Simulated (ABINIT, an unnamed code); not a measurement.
# AlPO4 (I-4): G0W0 on several meshes in ABINIT, part 2 of 2

How does the mesh move the gap of AlPO4 (I-4)?

ABINIT 10.8.3; LDA and many-body steps on it, plane waves. Known limits of the many-body steps: not at the basis limit.

So far. Step 4 (4×4×4): The gap on the mesh goes from 5.67 eV to 8.82 eV, a correction of +3.15 eV. Step 5 (Empty states on the mesh, 6×6×6 mesh, 141 bands): On this mesh the gap is 5.674 eV.

### Step 6. Screening, 6×6×6 mesh, 129 bands, screening to 141.5 eV

This step: RPA screening on LDA, plane waves, norm-conserving pseudopotentials.

File run.abi:

```
acell 3*1.0 Angstrom
rprim 
  -2.510356154100 2.510356154100 3.689080783300
  2.510356154100 -2.510356154100 3.689080783300
  2.510356154100 2.510356154100 -3.689080783300
ntypat 3
znucl 13 15 8
natom 6
typat 1 2 3 3 3 3
xred 
  0.000000000000 0.000000000000 0.000000000000
  0.750000000000 0.250000000000 0.500000000000
  0.961978630000 0.598111740000 0.824924340000
  0.862945710000 0.038021370000 0.636133110000
  0.773187400000 0.137054290000 0.175075660000
  0.401888260000 0.226812600000 0.363866890000
pp_dirpath "pseudos"
pseudos "Al.upf, P.upf, O.upf"
ecut 36
ngkpt 6 6 6
nshiftk 1
shiftk 0 0 0
kptopt 1
chksymbreak 0
istwfk *1
occopt 1
irdwfk 1
optdriver 3
nband 129
ecuteps 5.2
inclvkb 2
awtr 1
symchi 1
indata_prefix "in"
outdata_prefix "out"
tmpdata_prefix "tmp"
```

Run with:

```bash
$ OMP_NUM_THREADS=1 mpirun -n 8 abinit run.abi > log
```

Numbers of over 12 decimals in the logs are rounded to 6 here.

The program printed:

```text
.Version 10.8.3 of ABINIT. v10.8.2 released Aug 2026.

 Symmetries : space group I-4 (# 82); Bravais tI (body-center tetrag.)
[... echo of the input left out ...]
== DATASET  1 ==================================================================
-   mpi_nproc: 8, omp_nthreads: 1 (-1 if OMP is not activated)

--- !DatasetInfo
iteration_state: {dtset: 1, }
dimensions: {natom: 6, nkpt: 36, mband: 129, nsppol: 1, nspinor: 1, nspden: 1, mpw: 6498, }
cutoff_energies: {ecut:  36.0, pawecutdg:  -1.0, }
electrons: {nelect:   3.20000000E+01, charge:   0.00000000E+00, occopt:   1.00000000E+00, tsmear:   1.00000000E-02, }

 SCREENING: Calculation of the susceptibility and dielectric matrices

 Based on a program developped by R.W. Godby, V. Olevano, G. Onida, and L. Reining.
 Incorporated in ABINIT by V. Olevano, G.-M. Rignanese, and M. Torrent.
.Using double precision arithmetic ; gwpc =  8

[... cell and pseudopotentials left out ...]
--------------------------------------------------------------------------------

 ==== K-mesh for the wavefunctions ====
 Number of points in the irreducible wedge :    36
[... list of points left out ...]
 Together with  4 symmetry operations and time-reversal symmetry
 yields   216 points in the full Brillouin Zone.

 ==== Q-mesh for the screening function ====
 Number of points in the irreducible wedge :    36
[... list of points left out ...]
 Together with  4 symmetry operations and time-reversal symmetry
 yields   216 points in the full Brillouin Zone.

 setmesh: FFT mesh size selected  =    45x   45x   45
          total number of points  =        91125

 vcoul_init : cutoff-mode = AUXILIARY_FUNCTION
 q-points for optical limit:   1
     1)      0.000010    0.000020    0.000030

- screening: taking advantage of time-reversal symmetry
- Maximum band index for partially occupied states nbvw = 16
- Remaining bands to be divided among processors   nbcw = 113
- Number of bands treated by each node ~14

 Number of electrons calculated from density =   32.0000; Expected =   32.0000
 average of density, n =  0.050992
 r_s =    1.6729
 omega_plasma =   21.7825 [eV]

 calculating chi0 at frequencies [eV] :
  1    0.000000E+00    0.000000E+00
  2    0.000000E+00    2.178251E+01

--------------------------------------------------------------------------------
  q-point number  1        q = ( 0.000000, 0.000000, 0.000000) [r.l.u.]
--------------------------------------------------------------------------------
[... chi0 elements left out ...]
 For q-point:  0.000010 0.000020 0.000030
  dielectric constant =   2.0711
  dielectric constant without local fields =   2.2941

  Average fulfillment of the sum rule on Im[epsilon] for q-point    1 :     60.19  [%]
[... wings left out ...]
  q-point number  2        q = ( 0.166667, 0.000000, 0.000000) [r.l.u.]
--------------------------------------------------------------------------------
[... chi0 elements left out ...]
  Average fulfillment of the sum rule on Im[epsilon] for q-point    2 :     74.75  [%]

 [... 34 further q-points ...]
```

This step gave:

| Property | Result |
| --- | --- |
| ε∞ with local fields, on this mesh, along the program's q direction | 2.071 |
| the same without local fields | 2.294 |
| plasma frequency | 21.78 eV |
| plane waves in the screening matrix | 347 |

### Step 7. 6×6×6

This step: G0W0 on LDA, plane waves, norm-conserving pseudopotentials.

Changes to run.abi since step 6:

```diff
@@ -27,8 +27,15 @@
 irdwfk 1
-optdriver 3
+optdriver 4
 nband 129
+gwcalctyp 0
+ecutsigx 36
+symsigma 1
+nkptgw 1
+kptgw 
+  0.0000000000 0.0000000000 0.0000000000
+bdgw 
+  15 18
 ecuteps 5.2
-inclvkb 2
-awtr 1
-symchi 1
+irdscr 1
+ppmodel 1
 indata_prefix "in"
```

The program printed:

```text
.Version 10.8.3 of ABINIT. v10.8.2 released Aug 2026.

 Symmetries : space group I-4 (# 82); Bravais tI (body-center tetrag.)
[... echo of the input left out ...]
== DATASET  1 ==================================================================
-   mpi_nproc: 8, omp_nthreads: 1 (-1 if OMP is not activated)

--- !DatasetInfo
iteration_state: {dtset: 1, }
dimensions: {natom: 6, nkpt: 36, mband: 129, nsppol: 1, nspinor: 1, nspden: 1, mpw: 6498, }
cutoff_energies: {ecut:  36.0, pawecutdg:  -1.0, }
electrons: {nelect:   3.20000000E+01, charge:   0.00000000E+00, occopt:   1.00000000E+00, tsmear:   1.00000000E-02, }

 SIGMA: Calculation of the GW corrections

 Based on a program developped by R.W. Godby, V. Olevano, G. Onida, and L. Reining.
 Incorporated in ABINIT by V. Olevano, G.-M. Rignanese, and M. Torrent.
.Using double precision arithmetic ; gwpc =  8

[... cell and pseudopotentials left out ...]
--------------------------------------------------------------------------------

 ==== K-mesh for the wavefunctions ====
 Number of points in the irreducible wedge :    36
[... list of points left out ...]
 Together with  4 symmetry operations and time-reversal symmetry
 yields   216 points in the full Brillouin Zone.

 ==== Q-mesh for screening function ====
 Number of points in the irreducible wedge :    36
[... list of points left out ...]
 Together with  4 symmetry operations and time-reversal symmetry
 yields   216 points in the full Brillouin Zone.

 vcoul_init : cutoff-mode = AUXILIARY_FUNCTION
 q-points for optical limit:   1
     1)      0.000010    0.000020    0.000030
 setmesh: FFT mesh size selected  =    72x   72x   72
          total number of points  =       373248

 Number of electrons calculated from density =   32.0000; Expected =   32.0000
[...]
number of k-points in IBZ                          36
 number of q-points in IBZ                          36
 number of symmetry operations                       4
 number of k-points in BZ                          216
 number of q-points in BZ                          216
 number of frequencies for dSigma/dE                 9
 frequency step for dSigma/dE [eV]                0.25
 number of omega for Sigma on real axis              0
 max omega for Sigma on real axis  [eV]           0.00
 zcut for avoiding poles [eV]                     0.10

 EPSILON^-1 parameters (SCR file):
 dimension of the eps^-1 matrix on file            347
 dimension of the eps^-1 matrix used               347
 number of plane-waves for wavefunctions          6447
 number of bands                                   129
 number of q-points in IBZ                          36
 number of frequencies                               2
 number of real frequencies                          1
 number of imag frequencies                          1

 matrix elements of self-energy operator (all in [eV])

 Perturbative Calculation

--- !SelfEnergy_ee
iteration_state: {dtset: 1, }
kpoint     : [   0.000,    0.000,    0.000, ]
spin       : 1
KS_gap     :    5.674
QP_gap     :    8.842
Delta_QP_KS:    3.168
data: !SigmaeeData |
     Band     E0 <VxcDFT>   SigX SigC(E0)      Z dSigC/dE  Sig(E)    E-E0       E
       15  -1.274 -19.565 -25.631   3.981   0.816  -0.226 -21.266  -1.701  -2.975
       16  -1.274 -19.565 -25.631   3.981   0.816  -0.226 -21.266  -1.701  -2.975
       17   4.400  -9.390  -5.065  -2.659   0.880  -0.136  -7.923   1.467   5.867
       18   7.372 -10.449  -4.991  -3.184   0.869  -0.151  -8.473   1.976   9.347

== END DATASET(S) ==============================================================
================================================================================

 -outvars: echo values of variables after computation  --------
           etotal      0.0000000000E+00
            nband         129
             nkpt          36
          spgroup          82
 [... the other variables as echoed above ...]

 Calculation completed.
```

This step gave:

```yaml
g0w0_gap_on_the_points_computed: 8.842 eV
starting_gap_on_the_mesh: 5.674 eV
k_of_the_valence_top: 0, 0, 0
k_of_the_conduction_bottom: 0, 0, 0
z_at_the_valence_top: 0.816
z_at_the_conduction_bottom: 0.88
least_direct_g0w0_gap_on_the_computed_points: 8.842 eV
```

Against G0W0 in ABINIT (4×4×4 mesh, 129 bands, screening to 141.5 eV, Godby-Needs plasmon pole), the gap moves by +0.020 eV.

### Step 8. Side by side

```
  run   mesh  bands  screening cutoff (eV)  DFT gap (eV)  gap on the mesh (eV)  direct (eV)  ε∞ used
4×4×4  4×4×4    129                  141.5         5.674                 8.822        8.822     2.07
6×6×6  6×6×6    129                  141.5         5.674                 8.842        8.842     2.07
```

### Step 9. Outcome

```json
{
 "4×4×4": "8.822 eV",
 "6×6×6": "8.842 eV",
 "known limits": "not at the basis limit"
}
```

**Reading.** 6×6×6: +0.020 eV against 4×4×4. Bands and cutoff are finite, so the gap is not at the basis limit. The miss can reach some tenths of an eV and take either sign; the mesh is an error of its own. In the G0W0 runs levels were corrected at 1 k point alone, so a gap called «on the mesh» is the least over those, and an edge elsewhere would be missed.

[Paths, hosts, dates, memory and timing lines, banners, echoed tables and standing remarks are left out of the program output.]

[Logs are printed without paths, hosts, clocks, repeated set-up lines and the standing remarks that a program may print on its own settings, such as how far it seeks lower states.]

[Runs of the session that timed out or met a known fault of the program may be left out.]

[Hosts, paths, dates, database ids (printed as entryN), source tags and the programs' standing remarks are cut or masked in the printed files.]

[G0W0 gaps are taken among the corrected bands and points alone; a level outside them can change the order at an edge.]

[Where the unnamed code stands beside ABINIT at settings called matched, ABINIT's density can come from a denser mesh and the files from another edition; pairs whose starting gaps differed by over 0.03 eV were left out, so agreement reads better than it is.]
